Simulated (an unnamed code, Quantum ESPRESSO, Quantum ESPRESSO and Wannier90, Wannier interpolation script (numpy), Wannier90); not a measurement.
# Fe4N: anomalous Hall and Nernst conductivities from Wannier functions

How large a transverse current does the Berry curvature of Fe4N drive, and how does it follow the filling?

Main program and level: Quantum ESPRESSO and Wannier90; PBE, plane waves, spinors with spin–orbit coupling; Wannier interpolation.

## 1. Set-up

Symmetry: Pm-3m, No. 221, cubic system. Conventional cell: a = 3.674 Å, b = 3.674 Å, c = 3.674 Å, α = 90.00°, β = 90.00°, γ = 90.00°. Nearest to Fe lie 2 N at 1.84 Å. Nearest to Fe lie 12 Fe at 2.60 Å. N has 6 Fe at 1.84 Å nearest. Farther neighbours and most contacts between anions are not listed.

The cell is taken from the Materials Project. The cell comes from a database of computed structures and need not be a phase that has been made.

## 2. The state with spin–orbit coupling

Without spin–orbit coupling the anomalous Hall conductivity of a collinear magnet vanishes, so the run uses two-component states. It also sets the energy scale for the windows of the Wannier step. With the coupling on, the direction of the moments lowers the symmetry and decides which components may be finite.

Starting order: parallel moments, majority spin along (0.00, 0.00, 1.00).

File scf.in:

```
&control
  calculation = 'scf', prefix = 'w', outdir = './tmp', pseudo_dir = './pseudo'
/
&system
  ibrav = 0, nat = 5, ntyp = 2
  ecutwfc = 77
  occupations = 'smearing', smearing = 'fd', degauss = 0.003675
  nbnd = 115
  noncolin = .true., lspinorb = .true.
  starting_magnetization(1) = 0.262, angle1(1) = 0.0000, angle2(1) = 0.0000
/
&electrons
  conv_thr = 1e-09, mixing_beta = 0.4, mixing_mode = 'plain', electron_maxstep = 100
/
CELL_PARAMETERS angstrom
 3.67367300 0.00000000 0.00000000
 0.00000000 3.67367300 0.00000000
 0.00000000 0.00000000 3.67367300
ATOMIC_SPECIES
 Fe 1.0 Fe.upf
 N 1.0 N.upf
ATOMIC_POSITIONS crystal
 Fe 0.00000000 0.50000000 0.50000000
 Fe 0.50000000 0.50000000 0.00000000
 Fe 0.50000000 0.00000000 0.50000000
 Fe 0.00000000 0.00000000 0.00000000
 N 0.50000000 0.50000000 0.50000000
K_POINTS automatic
 6 6 6 0 0 0
```

On the command line:

```
OMP_NUM_THREADS=1 mpirun -n 16 pw.x -nk 8 -in scf.in > scf.out
```

The program printed:

```text
[excerpt: banner, timings and solver notes left out]
Program PWSCF v.7.5 starts
     bravais-lattice index     =            0
     lattice parameter (alat)  =       6.9422  a.u.
     unit-cell volume          =     334.5785 (a.u.)^3
     number of atoms/cell      =            5
     number of atomic types    =            2
     number of electrons       =        69.00
     number of Kohn-Sham states=          115
     kinetic-energy cutoff     =      77.0000  Ry
     charge density cutoff     =     308.0000  Ry
     scf convergence threshold =      1.0E-09
     mixing beta               =       0.4000
     number of iterations used =            8  plain     mixing
     Exchange-correlation= PBE
                           (   1   4   3   4   0   0   0)
     Noncollinear calculation with spin-orbit
     celldm(1)=   6.942236  celldm(2)=   0.000000  celldm(3)=   0.000000
     celldm(4)=   0.000000  celldm(5)=   0.000000  celldm(6)=   0.000000
     crystal axes: (cart. coord. in units of alat)
               a(1) = (   1.000000   0.000000   0.000000 )
               a(2) = (   0.000000   1.000000   0.000000 )
               a(3) = (   0.000000   0.000000   1.000000 )
     reciprocal axes: (cart. coord. in units 2 pi/alat)
               b(1) = (  1.000000  0.000000  0.000000 )
               b(2) = (  0.000000  1.000000  0.000000 )
               b(3) = (  0.000000  0.000000  1.000000 )
     PseudoPot. # 1 for Fe read from file:
     ./pseudo/Fe.upf
     Pseudo is Norm-conserving + core correction, Zval = 16.0
     Generated using ONCVPSP code by D. R. Hamann
     PseudoPot. # 2 for N  read from file:
     ./pseudo/N.upf
     Pseudo is Norm-conserving + core correction, Zval =  5.0
     Generated using ONCVPSP code by D. R. Hamann
     atomic species   valence    mass     pseudopotential
     Fe               16.00     1.00000     Fe( 1.00)
     N                 5.00     1.00000     N ( 1.00)
     16 Sym. Ops., with inversion, found
   Cartesian axes
     site n.     atom                  positions (alat units)
         1        Fe     tau(   1) = (   0.0000000   0.5000000   0.5000000  )
         2        Fe     tau(   2) = (   0.5000000   0.5000000   0.0000000  )
         3        Fe     tau(   3) = (   0.5000000   0.0000000   0.5000000  )
         4        Fe     tau(   4) = (   0.0000000   0.0000000   0.0000000  )
         5        N      tau(   5) = (   0.5000000   0.5000000   0.5000000  )
     number of k points=    40  Fermi-Dirac smearing, width (Ry)=  0.0037
[... cut ...]
    27.2254  28.0298  28.5911  29.2211  29.4777  30.1683  32.6150  32.9793
    35.5051  35.8296  36.7331  36.9023  37.0214  37.2616  37.5179  37.7697
    37.9905  38.2585  38.2988  38.7357  38.9051  39.2105  40.3738  40.4146
    40.6743  40.7485  40.9153
          k =-0.5000-0.5000 0.3333 (  3808 PWs)   bands (ev):
   -69.5210 -69.1985 -69.1985 -69.1978 -66.8482 -66.8482 -66.8475 -66.3248
   -36.3300 -36.1882 -36.0988 -35.9775 -35.8445 -35.7797 -35.5238 -35.5138
   -35.1480 -34.8952 -34.8662 -34.7287 -33.4903 -33.3002 -33.0918 -33.0420
   -32.7399 -32.5498 -32.5228 -32.4887 -32.3439 -32.1691 -32.1673 -31.8100
     2.6119   2.7514   9.9276   9.9353  10.3711  10.5116  10.5146  10.9725
    14.1356  14.9683  14.9716  15.0139  15.3179  16.0072  16.1488  16.2103
    16.2172  16.3276  16.6836  16.6994  16.8619  17.0319  17.0325  17.1915
    17.6673  17.6897  17.7755  17.9837  17.9868  18.0178  18.0611  18.1480
    18.4271  18.4759  18.6293  18.7565  18.9099  18.9653  19.0025  19.2255
    20.4874  20.5008  20.5141  20.6800  20.9249  20.9996  21.1303  21.1937
    21.5725  22.0080  22.0319  22.9222  23.6641  23.7010  25.2211  26.6774
    27.6175  28.3798  29.2174  29.2332  30.1611  30.1779  31.7133  32.0125
    36.8334  36.8386  36.8962  36.9032  37.0244  37.0469  37.8235  38.4054
    38.6114  38.7447  39.0658  39.2431  39.9210  39.9855  40.2620  40.3189
    40.5670  40.6310  40.8372
     the Fermi energy is    19.1060 ev
!    total energy              =   -1023.31088673 Ry
     estimated scf accuracy    <          1.8E-10 Ry
     smearing contrib. (-TS)   =      -0.00330819 Ry
     internal energy E=F+TS    =   -1023.30757854 Ry
     The total energy is F=E-TS. E is the sum of the following terms:
     one-electron contribution =    -416.92501436 Ry
     hartree contribution      =     253.99248962 Ry
     xc contribution           =    -148.76159449 Ry
     ewald contribution        =    -711.61345931 Ry
     total magnetization       =     0.00     0.00     9.30 Bohr mag/cell
     absolute magnetization    =     9.68 Bohr mag/cell
     convergence has been achieved in  18 iterations
     XML data file, charge density, pseudopotentials, collected wavefunctions
     Called by init_run:
     Called by electrons:
     Called by c_bands:
     Called by *egterg:
     Called by h_psi:
                                        0.00s GPU  (     290 calls)
     General routines
     Parallel routines
=------------------------------------------------------------------------------=
   JOB DONE.
=------------------------------------------------------------------------------=
=------------------------------------------------------------------------------=
   JOB DONE.
=------------------------------------------------------------------------------=
```

Wall time 96 s (16 MPI ranks of Arm Neoverse V2, shared host).

This step gave:

| Property | Result |
| --- | --- |
| Fermi energy | 19.11 eV |
| magnetization | 0, 0, 9.3 μB |
| absolute magnetization | 9.68 μB |

Spin moment in the sphere by atom:

```csv
atom,x (μB),y (μB),z (μB),size
Fe1,0.00,0.00,1.97,1.97
Fe2,0.00,0.00,1.97,1.97
Fe3,0.00,0.00,1.97,1.97
Fe4,0.00,0.00,2.67,2.67
N5,0.00,0.00,0.03,0.03
```

The run ends ferromagnetic, in the typed pattern.

## 3. States along a path

A path that lies mostly off the mesh serves as the test of the interpolation.

File bands.in:

```
&control
  calculation = 'bands', prefix = 'w', outdir = './tmp', pseudo_dir = './pseudo', verbosity = 'low'
/
&system
  ibrav = 0, nat = 5, ntyp = 2
  ecutwfc = 77
  occupations = 'smearing', smearing = 'fd', degauss = 0.003675
  nbnd = 115
  noncolin = .true., lspinorb = .true.
  starting_magnetization(1) = 0.262, angle1(1) = 0.0000, angle2(1) = 0.0000
/
&electrons
  conv_thr = 1e-09, mixing_beta = 0.4, mixing_mode = 'plain', electron_maxstep = 100, diago_full_acc = .true.
/
CELL_PARAMETERS angstrom
 3.67367300 0.00000000 0.00000000
 0.00000000 3.67367300 0.00000000
 0.00000000 0.00000000 3.67367300
ATOMIC_SPECIES
 Fe 1.0 Fe.upf
 N 1.0 N.upf
ATOMIC_POSITIONS crystal
 Fe 0.00000000 0.50000000 0.50000000
 Fe 0.50000000 0.50000000 0.00000000
 Fe 0.50000000 0.00000000 0.50000000
 Fe 0.00000000 0.00000000 0.00000000
 N 0.50000000 0.50000000 0.50000000
K_POINTS crystal_b
6
 0.00000000 0.00000000 0.00000000 10
 0.00000000 0.50000000 0.00000000 10
 0.50000000 0.50000000 0.00000000 10
 0.00000000 0.00000000 0.00000000 10
 0.50000000 0.50000000 0.50000000 10
 0.00000000 0.50000000 0.00000000 10
```

On the command line:

```
OMP_NUM_THREADS=1 mpirun -n 16 pw.x -nk 8 -in bands.in > bands.out
```

The program printed:

```text
[excerpt: banner, timings and solver notes left out]
[banner, memory and clock lines left out]
     bravais-lattice index     =            0
     lattice parameter (alat)  =       6.9422  a.u.
     unit-cell volume          =     334.5785 (a.u.)^3
     number of atoms/cell      =            5
     number of atomic types    =            2
     number of electrons       =        69.00
     number of Kohn-Sham states=          115
     kinetic-energy cutoff     =      77.0000  Ry
     charge density cutoff     =     308.0000  Ry
     Exchange-correlation= PBE
[...]
18.4185  18.4336  18.4650  18.8815  19.2111  19.2274  19.2303  19.5279
    19.5308  19.9073  20.0863  20.5458  20.5478  20.7879  20.9542  21.3592
    21.9640  22.9227  23.3991  24.2840  25.9881  25.9882  26.9363  26.9365
    28.1844  28.4961  29.1619  29.3508  29.5945  29.5958  30.2451  30.2458
    32.6802  33.4789  33.5010  33.9341  36.0638  36.0639  36.6519  36.7150
    36.7173  37.3249  37.5282  38.1237  40.2128  40.6553  41.0321  41.1528
    41.5787  41.5805  42.0185
     XML data file, pseudopotentials, collected wavefunctions
                                        0.00s GPU  (     259 calls)
                                        0.00s GPU  (     259 calls)
```

Wall time 66 s (16 MPI ranks).

## 4. Non-self-consistent run

This interface needs every point of a uniform mesh, without symmetry, and many empty states for the outer window.

File nscf.in:

```
&control
  calculation = 'nscf', prefix = 'w', outdir = './tmp', pseudo_dir = './pseudo', verbosity = 'low'
/
&system
  ibrav = 0, nat = 5, ntyp = 2
  ecutwfc = 77
  occupations = 'smearing', smearing = 'fd', degauss = 0.003675
  nbnd = 194
  noncolin = .true., lspinorb = .true.
  starting_magnetization(1) = 0.262, angle1(1) = 0.0000, angle2(1) = 0.0000
  nosym = .true., noinv = .true.
/
&electrons
  conv_thr = 1e-09, mixing_beta = 0.4, mixing_mode = 'plain', electron_maxstep = 100, diago_full_acc = .true.
/
CELL_PARAMETERS angstrom
 3.67367300 0.00000000 0.00000000
 0.00000000 3.67367300 0.00000000
 0.00000000 0.00000000 3.67367300
ATOMIC_SPECIES
 Fe 1.0 Fe.upf
 N 1.0 N.upf
ATOMIC_POSITIONS crystal
 Fe 0.00000000 0.50000000 0.50000000
 Fe 0.50000000 0.50000000 0.00000000
 Fe 0.50000000 0.00000000 0.50000000
 Fe 0.00000000 0.00000000 0.00000000
 N 0.50000000 0.50000000 0.50000000
K_POINTS crystal
64
 0.0000000000 0.0000000000 0.0000000000 0.01562500
 0.0000000000 0.0000000000 0.2500000000 0.01562500
 0.0000000000 0.0000000000 0.5000000000 0.01562500
 ... (the rest of the uniform mesh)
```

On the command line:

```
OMP_NUM_THREADS=1 mpirun -n 16 pw.x -nk 8 -in nscf.in > nscf.out
```

The program printed:

```text
[excerpt: banner, timings and solver notes left out]
[banner, memory and clock lines left out]
     bravais-lattice index     =            0
     lattice parameter (alat)  =       6.9422  a.u.
     unit-cell volume          =     334.5785 (a.u.)^3
     number of atoms/cell      =            5
     number of atomic types    =            2
     number of electrons       =        69.00
     number of Kohn-Sham states=          194
     kinetic-energy cutoff     =      77.0000  Ry
     charge density cutoff     =     308.0000  Ry
[...]
61.5411  62.0678  63.6346  63.6640  64.1317  64.1626  64.8475  65.3803
    65.5138  65.6766  65.7185  65.8974  66.3918  66.4023  66.4161  66.4325
    66.8544  66.8800  69.4362  69.7869  69.9699  69.9779  70.4129  70.4193
    71.0773  71.0927  71.4264  71.5482  71.9082  71.9199  71.9327  72.4326
    72.8665  72.8714
     the Fermi energy is    19.0966 ev
     (compare with:    19.1060 eV, computed in scf)
     XML data file, pseudopotentials, collected wavefunctions
                                        0.00s GPU  (     392 calls)
                                        0.00s GPU  (     392 calls)
```

Run time: 3.2 min. Hardware: 16 MPI ranks.

## 5. The interface to Wannier90

Overlaps between neighbouring points give spreads and the position operator; the spin matrices serve the spin current.

File pw2wan.in:

```
&inputpp
  outdir = './tmp', prefix = 'w', seedname = 'w'
  write_mmn = .true., write_amn = .true., write_spn = .true., spn_formatted = .true.
/
```

On the command line:

```
OMP_NUM_THREADS=1 mpirun -n 16 pw2wannier90.x -in pw2wan.in > pw2wannier90.out
```

The program printed:

```text
[excerpt: banner, timings and solver notes left out]
[banner, memory and clock lines left out]
     Reading nscf_save data
     ./tmp/w.save/
     IMPORTANT: XC functional enforced from input :
     Exchange-correlation= PBE
                           (   1   4   3   4   0   0   0)
     Any further DFT definition will be discarded
     Please, verify this is what you really want
     Reading collected, re-writing distributed wavefunctions
      Spin CASE ( non-collinear )
  Wannier mode is: standalone
  -----------------
  *** Reading nnkp
  -----------------
[...]
0.000000    0.500000    0.500000  1  1  1    1.000000
[... cut ...]
  *** Compute  A projections
  Number of local k points =       64
  AMN calculated
  ---------------
  *** Compute  M
  ---------------
  Number of local k points =       64
  MMN calculated
  ------------------
  *** Compute  Spin
  ------------------
  Number of local k points =       64
  SPIN calculated
  *** Orbital terms are not computed
  *** SHC terms are not computed
  ----------------
  *** Write bands
  ----------------
  *** Plot info is not printed
  *** Parity info is not printed
  ------------
  *** Stop pp
  ------------
     Internal routines:
     Internal routines:
```

Elapsed: 34 s, on 16 MPI ranks.

## 6. Subspace and localisation

Wannier90 first disentangles the subspace, then fixes the gauge.

File w.win:

```
num_wann = 80
num_bands = 162
exclude_bands = 1-32
dis_win_max = 71.98
dis_froz_max = 22.11
dis_num_iter = 200
dis_conv_tol = 1e-7
dis_mix_ratio = 0.8
num_iter = 200
conv_tol = 1e-6
conv_window = 4
num_print_cycles = 50
guiding_centres = true
spinors = true
spn_formatted = true
write_u_matrices = true
begin projections
f=0.000000,0.500000,0.500000:s;p;d
f=0.500000,0.500000,0.000000:s;p;d
f=0.500000,0.000000,0.500000:s;p;d
f=0.000000,0.000000,0.000000:s;p;d
f=0.500000,0.500000,0.500000:s;p
end projections
begin unit_cell_cart
ang
 3.67367300 0.00000000 0.00000000
 0.00000000 3.67367300 0.00000000
 0.00000000 0.00000000 3.67367300
end unit_cell_cart
begin atoms_frac
Fe 0.00000000 0.50000000 0.50000000
Fe 0.50000000 0.50000000 0.00000000
Fe 0.50000000 0.00000000 0.50000000
Fe 0.00000000 0.00000000 0.00000000
N 0.50000000 0.50000000 0.50000000
end atoms_frac
mp_grid = 4 4 4
begin kpoints
 0.0000000000 0.0000000000 0.0000000000
 0.0000000000 0.0000000000 0.2500000000
 0.0000000000 0.0000000000 0.5000000000
 ... (the rest of the uniform mesh)
end kpoints
```

On the command line:

```
OMP_NUM_THREADS=1 mpirun -n 16 wannier90.x w > wannier90.out
```

The program printed:

```text
[excerpt: banners, tables of k-points and intermediate centres left out]
                                    SYSTEM
                                    ------
                              Lattice Vectors (Ang)
                    a_1     3.673673   0.000000   0.000000
                    a_2     0.000000   3.673673   0.000000
                    a_3     0.000000   0.000000   3.673673
                   Unit Cell Volume:      49.57943  (Ang^3)
                        Reciprocal-Space Vectors (Ang^-1)
                    b_1     1.710328   0.000000   0.000000
                    b_2     0.000000   1.710328   0.000000
                    b_3     0.000000   0.000000   1.710328
 *----------------------------------------------------------------------------*
 |   Site       Fractional Coordinate          Cartesian Coordinate (Ang)     |
 +----------------------------------------------------------------------------+
 | fe   1   0.00000   0.50000   0.50000   |    0.00000   1.83684   1.83684    |
 | fe   2   0.50000   0.50000   0.00000   |    1.83684   1.83684   0.00000    |
 | fe   3   0.50000   0.00000   0.50000   |    1.83684   0.00000   1.83684    |
 | fe   4   0.00000   0.00000   0.00000   |    0.00000   0.00000   0.00000    |
 | n    1   0.50000   0.50000   0.50000   |    1.83684   1.83684   1.83684    |
 *----------------------------------------------------------------------------*
                                ------------
                                K-POINT GRID
                                ------------
             Grid size =  4 x  4 x  4      Total points =   64
 *---------------------------------- MAIN ------------------------------------*
[... cut ...]
  WF centre and spread   48  (  1.849929, -0.001348,  1.783642 )     0.54057340
  WF centre and spread   49  (  1.836500, -0.022623,  1.883923 )     0.49013231
  WF centre and spread   50  (  1.836230, -0.025756,  1.804559 )     0.53525055
  WF centre and spread   51  (  1.836981,  0.315764,  1.808968 )     0.67630242
  WF centre and spread   52  (  1.839254,  0.379665,  1.869831 )     0.73046396
  WF centre and spread   53  (  1.866701, -0.085051,  1.833922 )     0.51857868
  WF centre and spread   54  (  1.843220, -0.078347,  1.840511 )     0.55529437
  WF centre and spread   55  (  0.551379, -0.056756,  0.161986 )     0.76754832
  WF centre and spread   56  (  0.060577,  0.587851, -0.030229 )     0.76076911
  WF centre and spread   57  (  0.101505, -0.040653, -0.590795 )     0.79676446
  WF centre and spread   58  (  0.012315,  0.021328,  0.607207 )     0.76648096
  WF centre and spread   59  ( -0.584736, -0.032633,  0.067577 )     0.75639815
  WF centre and spread   60  ( -0.610319,  0.037413, -0.002801 )     0.76985338
  WF centre and spread   61  (  0.008298,  0.598157,  0.015913 )     0.77319930
  WF centre and spread   62  (  0.009339, -0.602628,  0.000352 )     0.76243480
  WF centre and spread   63  ( -0.015313,  0.005674,  0.430352 )     0.69256620
  WF centre and spread   64  ( -0.005638, -0.011828, -0.593116 )     0.76005651
  WF centre and spread   65  ( -0.052788,  0.000070, -0.096081 )     0.52170561
  WF centre and spread   66  ( -0.004900,  0.000038,  0.010125 )     0.52777187
  WF centre and spread   67  (  0.000821,  0.023743, -0.021672 )     0.47269960
  WF centre and spread   68  ( -0.000146, -0.004972,  0.020514 )     0.52909785
  WF centre and spread   69  ( -0.015143, -0.535213,  0.026844 )     0.73581582
  WF centre and spread   70  (  0.583865, -0.019366, -0.010795 )     0.75724607
  WF centre and spread   71  (  0.004354,  0.039557,  0.000881 )     0.47604699
  WF centre and spread   72  ( -0.045700, -0.008286, -0.000735 )     0.53629775
  WF centre and spread   73  (  1.770708,  1.837928,  1.859869 )     0.46444693
  WF centre and spread   74  (  1.886205,  1.653700,  1.801310 )     0.41497886
  WF centre and spread   75  (  1.836809,  1.836824,  1.813714 )     0.47170169
  WF centre and spread   76  (  1.836925,  1.836511,  1.874295 )     0.44833177
  WF centre and spread   77  (  1.903968,  1.836846,  1.836966 )     0.46741545
  WF centre and spread   78  (  1.784461,  1.836232,  1.836728 )     0.44687791
  WF centre and spread   79  (  1.836846,  1.835523,  1.836862 )     0.47219318
  WF centre and spread   80  (  1.839037,  2.022237,  1.835228 )     0.41736664
  Sum of centres and spreads ( 80.814105, 80.815913, 80.814674 )    53.32842878
         Spreads (Ang^2)       Omega I      =    41.092128343
        ================       Omega D      =     0.001435793
                               Omega OD     =    12.234864642
    Final Spread (Ang^2)       Omega Total  =    53.328428777
 Writing checkpoint file w.chk... done
 *---------------------------------------------------------------------------*
 |                               PLOTTING                                    |
 *---------------------------------------------------------------------------*
 *===========================================================================*
 *===========================================================================*
 All done: wannier90 exiting
```

Hardware: 16 MPI ranks.

Read from the output:

```
gauge-invariant spread : 41.09 Å²
diagonal spread        : 0.001436 Å²
off-diagonal spread    : 12.23 Å²
total spread           : 53.33 Å²
```

(Continued in part 2 of 4.)

[Logs and program files are shortened in this print: banners, set-up blocks, solver, clock and traceback lines can be left out without a mark of their own.]

[Logs are printed without paths, hosts, clocks, repeated set-up lines and the standing remarks that a program may print on its own settings, such as how far it seeks lower states.]

[Hosts, paths, dates, database ids (printed as entryN), source tags and the programs' standing remarks are cut or masked in the printed files.]

[Where a cell is said to come from a database of computed structures, the database is the Materials Project.]

[Lattice constants of own cells that a recipe calls measured were typed without a cited source.]
